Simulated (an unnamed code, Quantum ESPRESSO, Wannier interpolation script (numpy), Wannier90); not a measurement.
# Berry curvature and Hall response of MnO, part 2 of 2

Aim: the intrinsic anomalous Hall and Nernst conductivities of MnO, and how far they are converged.

unnamed code; PBE, plane waves, spinors with spin–orbit coupling; Wannier interpolation.

So far. Step 2 (Self-consistent run): The run ends ferromagnetic, in the typed pattern. Step 3 (The Wannier set): The run wrote the overlaps, projections and energies for the next step.

## (4) Sums over the zone

Level of this step: Wannier interpolation of PBE plane-wave DFT on spinors with spin-orbit coupling, norm-conserving fully relativistic potentials; rigid bands, intrinsic parts; majority spin along the axis (Wannier interpolation script (numpy)).

Now the model is summed over the zone. Several meshes show the convergence; the finer ones use the symmetry of the state to skip equivalent points.

A script picks the subspace from the projections, lowers the spread by a short descent, and takes spin and orbital operators from the orthonormalised projections. Pairs of states closer than 0.02 eV are damped in the spin and orbital sums (the key broadening serves the optics alone). Meshes are rounded to multiples of the Wannier mesh, and the results are averaged over the point group, which imposes its zeros and equalities. The tops of the windows are set anew from the energies on the Wannier mesh. Vectors are given as (σ_yz, σ_zx, σ_xy). The axis is that of the majority spin, which the programs print as a positive magnetization (up less down electrons); the magnetic moment of electrons points against their spin, so papers that count along it give the other sign.

Contents of berry.in:

```
seed = w
model = projections
fermi_energy = 9.34324
temperature = 200
threads = 2
electrons = 13
moments = -2.420 0.000 3.427  -0.406 0.000 0.575
meshes = 15 15 15  35 35 35  55 55 55
reduce_mesh = true
outer_window = -9.98 20.69
frozen_window = -9.98 12.34
subspace_iterations = 15
spread_steps = 150
start = atomic
broadening = 0.05
plane = -0.5 -0.5 -0.0  1 0 0  0 1 0
plane_points = 61
node_window = 0.2
node_mesh = 14
tight_binding_limit = true
bands_file = bands.tsv
path = 0 0 0  -0.37511184 0.37511184 0  -0.62488816 -0.37511184 0  -0.5 -0.5 0  0 0 0  -0.5 -0.5 0.5
check_window = 1.5
```

Launch:

```
python berry.py berry.in
```

What it wrote:

```text
Wannier interpolation of Berry-phase quantities

 bands 34, functions 20, k-points 125 (5 5 5), neighbours 12
 states in the outer window: 20 to 25; frozen: 16 to 18
 subspace: Omega_I = 15.8519 A^2 after 15 iterations; least singular value of the projections 4.39e-01; spread descent 150 steps; share on the trial orbitals 0.9886
 total spread 18.3761 A^2
   n      centre (A)                     spread (A^2)
   1    1.9874    0.0000    1.4421     3.3247
   2    2.1112    0.0000    1.5127     2.7866
   3    1.9791    0.0000    1.3271     0.5956
   4    1.9749    0.0000    1.1966     1.0157
   5    1.9783    0.0000    1.4355     0.5734
   6    1.9830    0.0000    1.4159     0.7209
[...]
sums are averaged over 2 operations of the point group (1 with time reversal)
 Fermi level of the model for 13 electrons at 200 K: 9.3360 eV (-7 meV from the typed one)

 bands on the path within 1.5 eV of the Fermi level: miss against the run's own, r.m.s. 48.8 meV, largest 226 meV (434 levels)
 model ready after 13 s

 anomalous Hall conductivity at the Fermi level (S/cm)
   mesh            T = 0: yz          zx          xy    |  T: yz          zx          xy       seconds   points summed
   15   15   15        -65.2         0.0        54.6  |       -53.8         0.0        55.0       1.1      3375
   35   35   35        -73.9         0.0        41.3  |       -44.1         0.0        44.9       6.5     21875
   55   55   55        -67.3         0.0        54.6  |       -43.7         0.0        46.1      25.6     83875
 mesh 15 15 15: spin Hall z:xy x:yz y:zx     -20.8     -13.5      -0.2; orbital    -467.5    -580.2    -613.3; Nernst  -0.136   0.000   0.179
 mesh 35 35 35: spin Hall z:xy x:yz y:zx     -19.0     -10.7      -0.4; orbital    -517.3    -560.8    -598.8; Nernst  -0.106   0.000   0.096
 mesh 55 55 55: spin Hall z:xy x:yz y:zx     -19.1     -10.6      -0.4; orbital    -514.0    -557.4    -595.1; Nernst  -0.106   0.000   0.112
 without the off-diagonal position elements, mesh 35 35 35, at T:       -44.1         0.0        44.9
 largest part removed by the averaging on the shifted mesh 15 15 15 (noise of model and mesh): ahc 0, shc 2, ohc 58

 at the Fermi level, T = 200 K: states below 13.000, density of states 0.090 /eV a cell
 anomalous Nernst conductivity yz zx xy (A/(m K)):    -0.106     0.000     0.112
 plasma energies xx yy zz (eV):    0.239    0.252    0.231
 spin moment of the model (muB):   -2.855    0.000    4.042
 orbital moment about the atoms (muB):  -0.0015   0.0000   0.0022
 spin Hall conductivity ((hbar/e) S/cm); rows current, columns field
   x         0.0       11.7        0.0
           -13.7        0.0      -10.6
             0.0       12.3        0.0
   y         2.5        0.0        0.0
             0.0       -3.1        0.0
            -0.4        0.0       -1.7
   z         0.0      -19.1        0.0
            17.6        0.0       15.4
             0.0      -14.2        0.0
 orbital (atom-centred) Hall conductivity ((hbar/e) S/cm); rows current, columns field
   x         0.0       33.5        0.0
            63.9        0.0     -557.4
             0.0      549.1        0.0
   y        29.9        0.0      562.8
             0.0      -38.4        0.0
          -595.1        0.0       -6.7
   z         0.0     -514.0        0.0
           507.4        0.0      -18.5
             0.0       13.0        0.0
 Berry curvature dipole D_ab:   0.0000   0.0073   0.0000  -0.0013   0.0000  -0.0025   0.0000  -0.0071   0.0000

[...]
curvature map on 61 x 61 points: largest |Omega| x y z (A^2)       85.8       15.9       76.8

 touching points of neighbouring bands within 0.2 eV: 4 found (0 s; the search isn't exhaustive)
    k (fractional)              lower band  E-EF (eV)  Chern number
   0.0617   0.0237   0.0011       12      -0.035 line or unresolved
   0.0574   0.0019   0.0044       12      -0.027 line or unresolved
  -0.0342  -0.0435   0.0398       13      -0.007 line or unresolved
   0.0435   0.0342  -0.0398       13      -0.007 line or unresolved

 done after 52 s
```

Run time: 53 s. Hardware: 2 threads of Arm Neoverse V2, shared host; peak memory 0.21 GiB.

The model follows the run's bands within 1.5 eV of the Fermi energy to 49 meV r.m.s. and 226 meV at worst, inside the 50 and 400 meV that were set as limits.

Wannier model against the run's bands. Electronic bands along the path, in eV, zero at the Fermi level of the self-consistent run; # counts the bands kept:

```csv
point,#8,#9,#10,#11,#12,#13,#14,#15
Γ,-2.74,-1.32,-0.02,-0.01,0.00,0.03,1.83,1.83
0.53 of the way,-2.62,-1.51,-1.26,-0.42,1.52,1.87,1.99,2.28
C,-2.59,-2.29,-1.75,-1.38,0.54,1.78,1.94,2.75
0.47 of the way,-2.59,-2.49,-0.82,-0.81,1.61,1.95,1.97,2.92
C2,-2.63,-2.31,-1.67,-1.34,0.57,1.82,1.98,2.66
0.47 of the way,-2.53,-2.33,-1.64,-1.62,0.58,1.78,2.18,2.60
Y2,-2.47,-2.05,-1.79,-1.78,0.63,1.84,2.27,2.51
0.47 of the way,-2.59,-1.04,-0.87,-0.86,1.06,1.18,2.08,2.67
Γ,-2.74,-1.32,-0.02,-0.01,0.00,0.03,1.83,1.83
0.47 of the way,-2.76,-1.34,-0.30,-0.28,0.80,1.65,1.74,1.75
M2,-2.58,-2.49,-0.83,-0.79,1.65,1.94,1.97,2.89
```

The same for DFT:

```csv
point,#8,#9,#10,#11,#12,#13,#14,#15
Γ,-2.74,-1.32,-0.02,-0.01,0.00,0.03,1.83,1.83
C,-2.59,-2.29,-1.75,-1.38,0.57,1.79,1.95,2.74
C2,-2.63,-2.31,-1.67,-1.35,0.60,1.82,1.99,2.66
Y2,-2.46,-2.05,-1.77,-1.76,0.53,1.85,2.28,2.54
Γ,-2.74,-1.32,-0.02,-0.01,0.00,0.03,1.83,1.83
M2,-2.57,-2.49,-0.82,-0.78,1.63,1.95,1.98,2.91
```

On the meshes from coarse to fine the Hall conductivity along the spin axis at 200 K reads 76, 62 and 63 S/cm. The last step changes it by about 1 %.

T = 200 K, mesh [55, 55, 55]. The anomalous Hall conductivity by shift of the Fermi energy, zero at the neutral filling:

```csv
shift of the Fermi energy (eV),yz (S/cm),xy (S/cm)
-1.50,59.1,-104
-1.40,47.1,-71.6
-1.30,25.2,-49.7
-1.20,23.2,-36.7
-1.10,3.6,-16.4
-1.00,-21.6,11.6
-0.90,-41.2,52.6
-0.80,-12.2,-8.6
-0.65,22.8,-40
-0.55,16.6,-30
-0.45,10,-22
-0.35,7.4,-12.8
-0.25,9.8,-0.6
-0.15,-4,6.7
-0.05,-31.2,38.4
0.00,-43.7,46.1
0.05,-19.5,25.4
0.15,-5.8,9
0.25,-2.9,4.5
0.35,-1.6,2.5
0.45,-0.8,1.3
0.55,3.1,-4.1
0.65,9.1,-12.8
0.80,15.5,-21.6
0.90,20.1,-28.3
1.00,25.8,-36.3
1.10,34.8,-47.1
1.20,45.3,-66.4
1.30,61.2,-76.4
1.40,77.8,-111
1.50,113,-190
```

T = 200 K, mesh [55, 55, 55]. Anomalous Nernst conductivity against shift of the Fermi energy, zero at the neutral filling; values in A/(m K):

```csv
shift of the Fermi energy (eV),yz,xy
-1.50,0.149,-0.126
-1.40,0.071,-0.062
-1.30,0.033,-0.143
-1.20,0.032,-0.067
-1.10,0.108,-0.17
-1.00,0.108,-0.166
-0.90,0.175,-0.168
-0.80,-0.453,0.628
-0.65,0.029,-0.043
-0.55,0.037,-0.047
-0.45,0.014,-0.043
-0.35,0.013,-0.047
-0.25,0.014,-0.042
-0.15,0.09,-0.075
-0.05,0.183,-0.2
0.00,-0.106,0.112
0.05,-0.17,0.164
0.15,-0.025,0.036
0.25,-0.009,0.014
0.35,-0.005,0.007
0.45,-0.004,0.006
0.55,-0.037,0.052
0.65,-0.022,0.031
0.80,-0.021,0.03
0.90,-0.025,0.035
1.00,-0.032,0.045
1.10,-0.069,0.067
1.20,-0.084,0.028
1.30,-0.126,0.085
1.40,-0.159,0.182
1.50,-0.024,1.05
```

Bands and moments of 0 K. The anomalous Nernst conductivity by T; values in A/(m K):

```csv
T (K),yz,xy
50,-0.216,0.071
100,-0.161,0.123
150,-0.127,0.124
200,-0.106,0.112
300,-0.077,0.081
400,-0.056,0.056
500,-0.038,0.036
```

Sign(Ω) log10(1 + |Ω|/Å²), Ω along z of the filled states over k along [1.0, 0.0, 0.0] and k along [0.0, 1.0, 0.0].

Ten even steps from '_' (-1.46) to '@' (0.62), each cell a mean:
```
******************************############################**
****************************############################****
**************************##################******####******
**************************################********####******
**************************################******######******
******************************####%%######****########******
**************************++++**%%%%######**######**********
**********************++++====++####************************
******************++++++==--::::==++++****++****************
******######******++====--::____--====++++++++**************
**############****++--::____==::__..==**********************
##################**++::..__::++--**@@@@%%######**********##
##############%%%%%%**====::__--%%@@@@@@%%########**########
####################**++++====@@@@@@%%%%%%##################
####################****++++**@@@@%%%%%%####################
##########**************++++**%%%%%%########################
######**********##******++****##############################
######******######**************############################
######****########****************##########################
################******************##########################
####****************************############################
##****************************##############################
```
Columns: k along [1.0, 0.0, 0.0] from -0.5 to 0.5; rows upwards: k along [0.0, 1.0, 0.0] from -0.5 to 0.5.

Touching points found near the Fermi energy:

```csv
k1,k2,k3,lower band of the model,E - EF (eV),Chern number (0: line or unresolved)
0.0617,0.0237,0.0011,12,-0.035,0
0.0574,0.0019,0.0044,12,-0.027,0
-0.0342,-0.0435,0.0398,13,-0.007,0
0.0435,0.0342,-0.0398,13,-0.007,0
```

Lorentzian half width 0.05 eV; sound only where both levels lie in the frozen window. The interband conductivity by photon energy:

```csv
photon energy (eV),Re xx (S/cm),Re yy (S/cm),Re zz (S/cm),Re yz (S/cm),Im yz (S/cm),Re xy (S/cm),Im xy (S/cm)
0.0000,167,179,147,-27,0,35,0
0.2500,271,284,232,-5,-12,8,17
0.5000,290,293,265,-1,-8,1,12
0.7500,313,314,302,0,-7,-1,10
1.0000,508,519,382,-1,-7,0,11
1.2500,754,754,731,11,-8,-14,9
1.5000,591,584,577,7,0,-10,-1
1.7500,535,532,537,5,2,-7,-2
2.0000,489,491,494,4,3,-6,-3
2.2500,463,465,469,2,2,-3,-3
2.5000,429,431,444,1,2,-3,-3
2.7500,417,412,427,1,4,-1,-5
3.0000,387,385,393,-1,3,1,-3
3.2500,365,364,366,-1,2,2,-4
3.5000,357,350,367,-1,1,2,-2
3.7500,339,339,339,-2,1,2,-1
4.0000,323,322,327,-3,0,5,0
4.2500,342,331,349,-5,1,7,0
4.5000,487,478,468,-10,1,14,-1
4.7500,879,861,851,-14,-11,21,15
5.0000,1341,1319,1323,-14,-20,20,29
5.2500,2002,1999,1994,-6,-38,10,54
5.5000,2703,2723,2695,-8,-53,14,78
5.7500,4422,4416,4384,122,-34,-174,45
6.0000,4551,4499,4591,100,12,-143,-23
```

## (5) A changed input

One choice of the model is changed to see whether the results hang on it: a narrow outer window.

Contents of berry.in:

```
seed = w
model = projections
fermi_energy = 9.34324
temperature = 200
threads = 2
electrons = 13
moments = -2.420 0.000 3.427  -0.406 0.000 0.575
meshes = 15 15 15  35 35 35
reduce_mesh = true
frozen_window = -9.98 12.34
subspace_iterations = 15
spread_steps = 150
start = atomic
broadening = 0.05
outer_window = -9.98 16.37
bands_file = bands.tsv
path = 0 0 0  -0.37511184 0.37511184 0  -0.62488816 -0.37511184 0  -0.5 -0.5 0  0 0 0  -0.5 -0.5 0.5
check_window = 1.5
```

Launch:

```
python berry.py berry.in
```

What it wrote:

```text
Wannier interpolation of Berry-phase quantities

 bands 34, functions 20, k-points 125 (5 5 5), neighbours 12
 states in the outer window: 20 to 21; frozen: 16 to 18
 subspace: Omega_I = 15.5403 A^2 after 15 iterations; least singular value of the projections 2.77e-02; spread descent 150 steps; share on the trial orbitals 0.9940
 total spread 30.3187 A^2
   n      centre (A)                     spread (A^2)
   1    1.9635    0.0000    1.4181     6.3445
   2    1.9508    0.0000    1.4495     6.4766
   3    1.9789    0.0000    1.3599     0.5519
   4    1.9788    0.0000    1.3114     0.7323
   5    1.9774    0.0000    1.4286     0.5628
   6    1.9786    0.0000    1.4532     0.7206
[...]
sums are averaged over 2 operations of the point group (1 with time reversal)
 Fermi level of the model for 13 electrons at 200 K: 9.3393 eV (-4 meV from the typed one)

 bands on the path within 1.5 eV of the Fermi level: miss against the run's own, r.m.s. 147.0 meV, largest 621 meV (430 levels)
 model ready after 9 s

 anomalous Hall conductivity at the Fermi level (S/cm)
   mesh            T = 0: yz          zx          xy    |  T: yz          zx          xy       seconds   points summed
   15   15   15        -12.7         0.0        51.0  |       -28.8         0.0        46.5       1.2      3375
   35   35   35        -26.4         0.0        37.9  |       -30.2         0.0        61.9       7.0     21875
 mesh 15 15 15: spin Hall z:xy x:yz y:zx     -13.2     -13.0    -109.3; orbital    -474.6    -479.2    -600.0; Nernst  -0.139   0.000   0.048
 mesh 35 35 35: spin Hall z:xy x:yz y:zx     -10.4      -6.4     -97.1; orbital    -500.8    -454.7    -529.8; Nernst  -0.071   0.000   0.209
 largest part removed by the averaging on the shifted mesh 15 15 15 (noise of model and mesh): ahc 37, shc 23, ohc 64

 at the Fermi level, T = 200 K: states below 13.000, density of states 0.057 /eV a cell
 anomalous Nernst conductivity yz zx xy (A/(m K)):    -0.071     0.000     0.209
 plasma energies xx yy zz (eV):    0.321    0.242    0.205
 spin moment of the model (muB):   -2.875    0.000    4.072
 orbital moment about the atoms (muB):  -0.0022   0.0000   0.0030
 spin Hall conductivity ((hbar/e) S/cm); rows current, columns field
   x         0.0       15.8        0.0
           -20.5        0.0       -6.4
             0.0       -0.7        0.0
   y       -51.0        0.0      -89.7
             0.0       76.0        0.0
           -97.1        0.0       19.6
   z         0.0      -10.4        0.0
            15.2        0.0       13.7
             0.0      -12.0        0.0
 orbital (atom-centred) Hall conductivity ((hbar/e) S/cm); rows current, columns field
   x         0.0       48.6        0.0
           127.0        0.0     -454.7
             0.0      499.1        0.0
   y         5.7        0.0      375.5
             0.0      -73.3        0.0
          -529.8        0.0       59.2
   z         0.0     -500.8        0.0
           301.1        0.0      -24.6
             0.0       25.6        0.0
 Berry curvature dipole D_ab:   0.0000   0.0094   0.0000  -0.0124   0.0000   0.0022   0.0000  -0.0058   0.0000

[...]
done after 17 s
```

The job ended after 18 s (2 threads; peak memory 0.2 GiB).

Read from the output:

| Quantity | Value |
| --- | --- |
| gauge-invariant spread | 15.54 Å² |
| miss along the path near the Fermi energy, r.m.s. | 0.1470 eV |
| miss along the path near the Fermi energy, largest | 0.6212 eV |
| total spread | 30.32 Å² |

The miss along the path goes from 49 to 147 meV r.m.s. That is beyond the limits, so its sums don't count.

## (6) A variant

One choice of the model is changed to see whether the results hang on it: another start of the spread descent.

berry.in: that of step 5 with these lines changed.

```diff
@@ -9,2 +9,3 @@
 reduce_mesh = true
+outer_window = -9.98 20.69
 frozen_window = -9.98 12.34
@@ -12,5 +13,4 @@
 spread_steps = 150
-start = atomic
 broadening = 0.05
-outer_window = -9.98 16.37
+start = sp3
 bands_file = bands.tsv
```

Launch:

```
python berry.py berry.in
```

What it wrote:

```text
Wannier interpolation of Berry-phase quantities

 bands 34, functions 20, k-points 125 (5 5 5), neighbours 12
 states in the outer window: 20 to 25; frozen: 16 to 18
 subspace: Omega_I = 15.8519 A^2 after 15 iterations; least singular value of the projections 4.39e-01; spread descent 150 steps; share on the trial orbitals 0.9886
 total spread 18.2358 A^2
   n      centre (A)                     spread (A^2)
   1    1.9898    0.0010    1.4429     3.3200
   2    2.1210    0.0341    1.5144     2.7079
   3    1.9788    0.0001    1.3264     0.5963
   4    1.9754    0.0000    1.1923     1.0392
   5    1.9818    0.0014    1.4307     0.5701
   6    1.9804    0.0004    1.4097     0.7189
[...]
sums are averaged over 2 operations of the point group (1 with time reversal)
 Fermi level of the model for 13 electrons at 200 K: 9.3340 eV (-9 meV from the typed one)

 bands on the path within 1.5 eV of the Fermi level: miss against the run's own, r.m.s. 48.9 meV, largest 229 meV (434 levels)
 model ready after 10 s

 anomalous Hall conductivity at the Fermi level (S/cm)
   mesh            T = 0: yz          zx          xy    |  T: yz          zx          xy       seconds   points summed
   15   15   15       -107.9         0.0        60.8  |       -54.9         0.0        49.4       1.1      3375
   35   35   35       -115.0         0.0        60.6  |       -47.0         0.0        43.5       6.7     21875
 mesh 15 15 15: spin Hall z:xy x:yz y:zx     -19.4     -13.2      -1.0; orbital    -512.0    -608.1    -592.5; Nernst  -0.135   0.000   0.140
 mesh 35 35 35: spin Hall z:xy x:yz y:zx     -18.4     -11.4      -0.9; orbital    -555.8    -579.8    -580.4; Nernst  -0.081   0.000   0.100
 largest part removed by the averaging on the shifted mesh 15 15 15 (noise of model and mesh): ahc 4, shc 1, ohc 65

 at the Fermi level, T = 200 K: states below 13.000, density of states 0.094 /eV a cell
 anomalous Nernst conductivity yz zx xy (A/(m K)):    -0.081     0.000     0.100
 plasma energies xx yy zz (eV):    0.236    0.243    0.231
 spin moment of the model (muB):   -2.854    0.000    4.042
 orbital moment about the atoms (muB):  -0.0015   0.0000   0.0022
 spin Hall conductivity ((hbar/e) S/cm); rows current, columns field
   x         0.0       11.5        0.0
           -13.0        0.0      -11.4
             0.0       12.7        0.0
   y         0.7        0.0       -0.8
             0.0       -2.9        0.0
            -0.9        0.0       -0.7
   z         0.0      -18.4        0.0
            17.4        0.0       16.7
             0.0      -15.6        0.0
 orbital (atom-centred) Hall conductivity ((hbar/e) S/cm); rows current, columns field
   x         0.0       24.1        0.0
            40.3        0.0     -579.8
             0.0      552.5        0.0
   y        16.8        0.0      553.0
             0.0      -26.6        0.0
          -580.4        0.0       11.2
   z         0.0     -555.8        0.0
           547.9        0.0       13.9
             0.0        9.5        0.0
 Berry curvature dipole D_ab:   0.0000   0.0061   0.0000   0.0069   0.0000  -0.0013   0.0000  -0.0295   0.0000

[...]
done after 17 s
```

Run time: 18 s. Hardware: 2 threads; peak memory 0.21 GiB.

Numbers from this step:

```yaml
gauge_invariant_spread: 15.85 Å²
miss_along_the_path_near_the_fermi_energy_r_m_s: 0.04886 eV
miss_along_the_path_near_the_fermi_energy_largest: 0.2289 eV
total_spread: 18.24 Å²
```

On the same mesh the Hall value goes from 62.1 to 62.6 S/cm, a change of 0.90 %, so on this mesh it hardly hangs on this choice. The Nernst value goes from 0.14 to 0.13 A/(m K).

## (7) A check by hand

The volume an atom is 14.34 Å³, and its cube root, d = 2.43 Å, serves as a length scale. One conductance quantum over that length gives (e²/h)/d = 3.874×10⁻⁵ S / 2.43×10⁻⁸ cm = 1594 S/cm. The computed 63 S/cm is 0.04 of that. For a sample with a resistivity of 50 μΩ cm (σ = 2×10⁴ S/cm, a value assumed for the example) the Hall angle would be 63/20000 = 0.32 %.

## (8) Outcome

```yaml
state: ferromagnetic
anomalous_hall_conductivity_at_200_k_yz_zx_xy: -44, 0, 46 S/cm
anomalous_nernst_conductivity_at_200_k_yz_zx_xy: -0.11, 0, 0.11 A/(m K)
wannier_functions: 20, miss along the path 49 meV r.m.s. near the Fermi energy
```

At 200 K the intrinsic Hall conductivity along the spin axis is 63 S/cm. A shift of the Fermi energy by ±0.1 eV moves the largest component between 13.9 and 46.1 S/cm, so doping, disorder or another functional can change it much. The Nernst value follows the slope of the Hall curve: the Mott formula on that slope gives 0.085 A/(m K) against 0.15 from the full integral. The curvature on the map reaches about 77 Å². No headline spin Hall value is taken, since the listed components don't have their spin along these moments. Only the intrinsic part is computed; wherever there are carriers, scattering adds side-jump and skew parts of either sign. The typed magnetic state was kept; it was not shown to be the lowest, and a real sample may order otherwise. Without a Hubbard U, semilocal functionals describe the d shells of such compounds poorly. The cell comes from a database of computed structures and need not be a phase that has been made.

[Logs and program files are shortened in this print: banners, set-up blocks, solver, clock and traceback lines can be left out without a mark of their own.]

[Logs are printed without paths, hosts, clocks, repeated set-up lines and the standing remarks that a program may print on its own settings, such as how far it seeks lower states.]

[Hosts, paths, dates, database ids (printed as entryN), source tags and the programs' standing remarks are cut or masked in the printed files.]

[Where a cell is said to come from a database of computed structures, the database is the Materials Project.]

[Lattice constants of own cells that a recipe calls measured were typed without a cited source.]

[This study's Quantum ESPRESSO runs used version 7.5.]
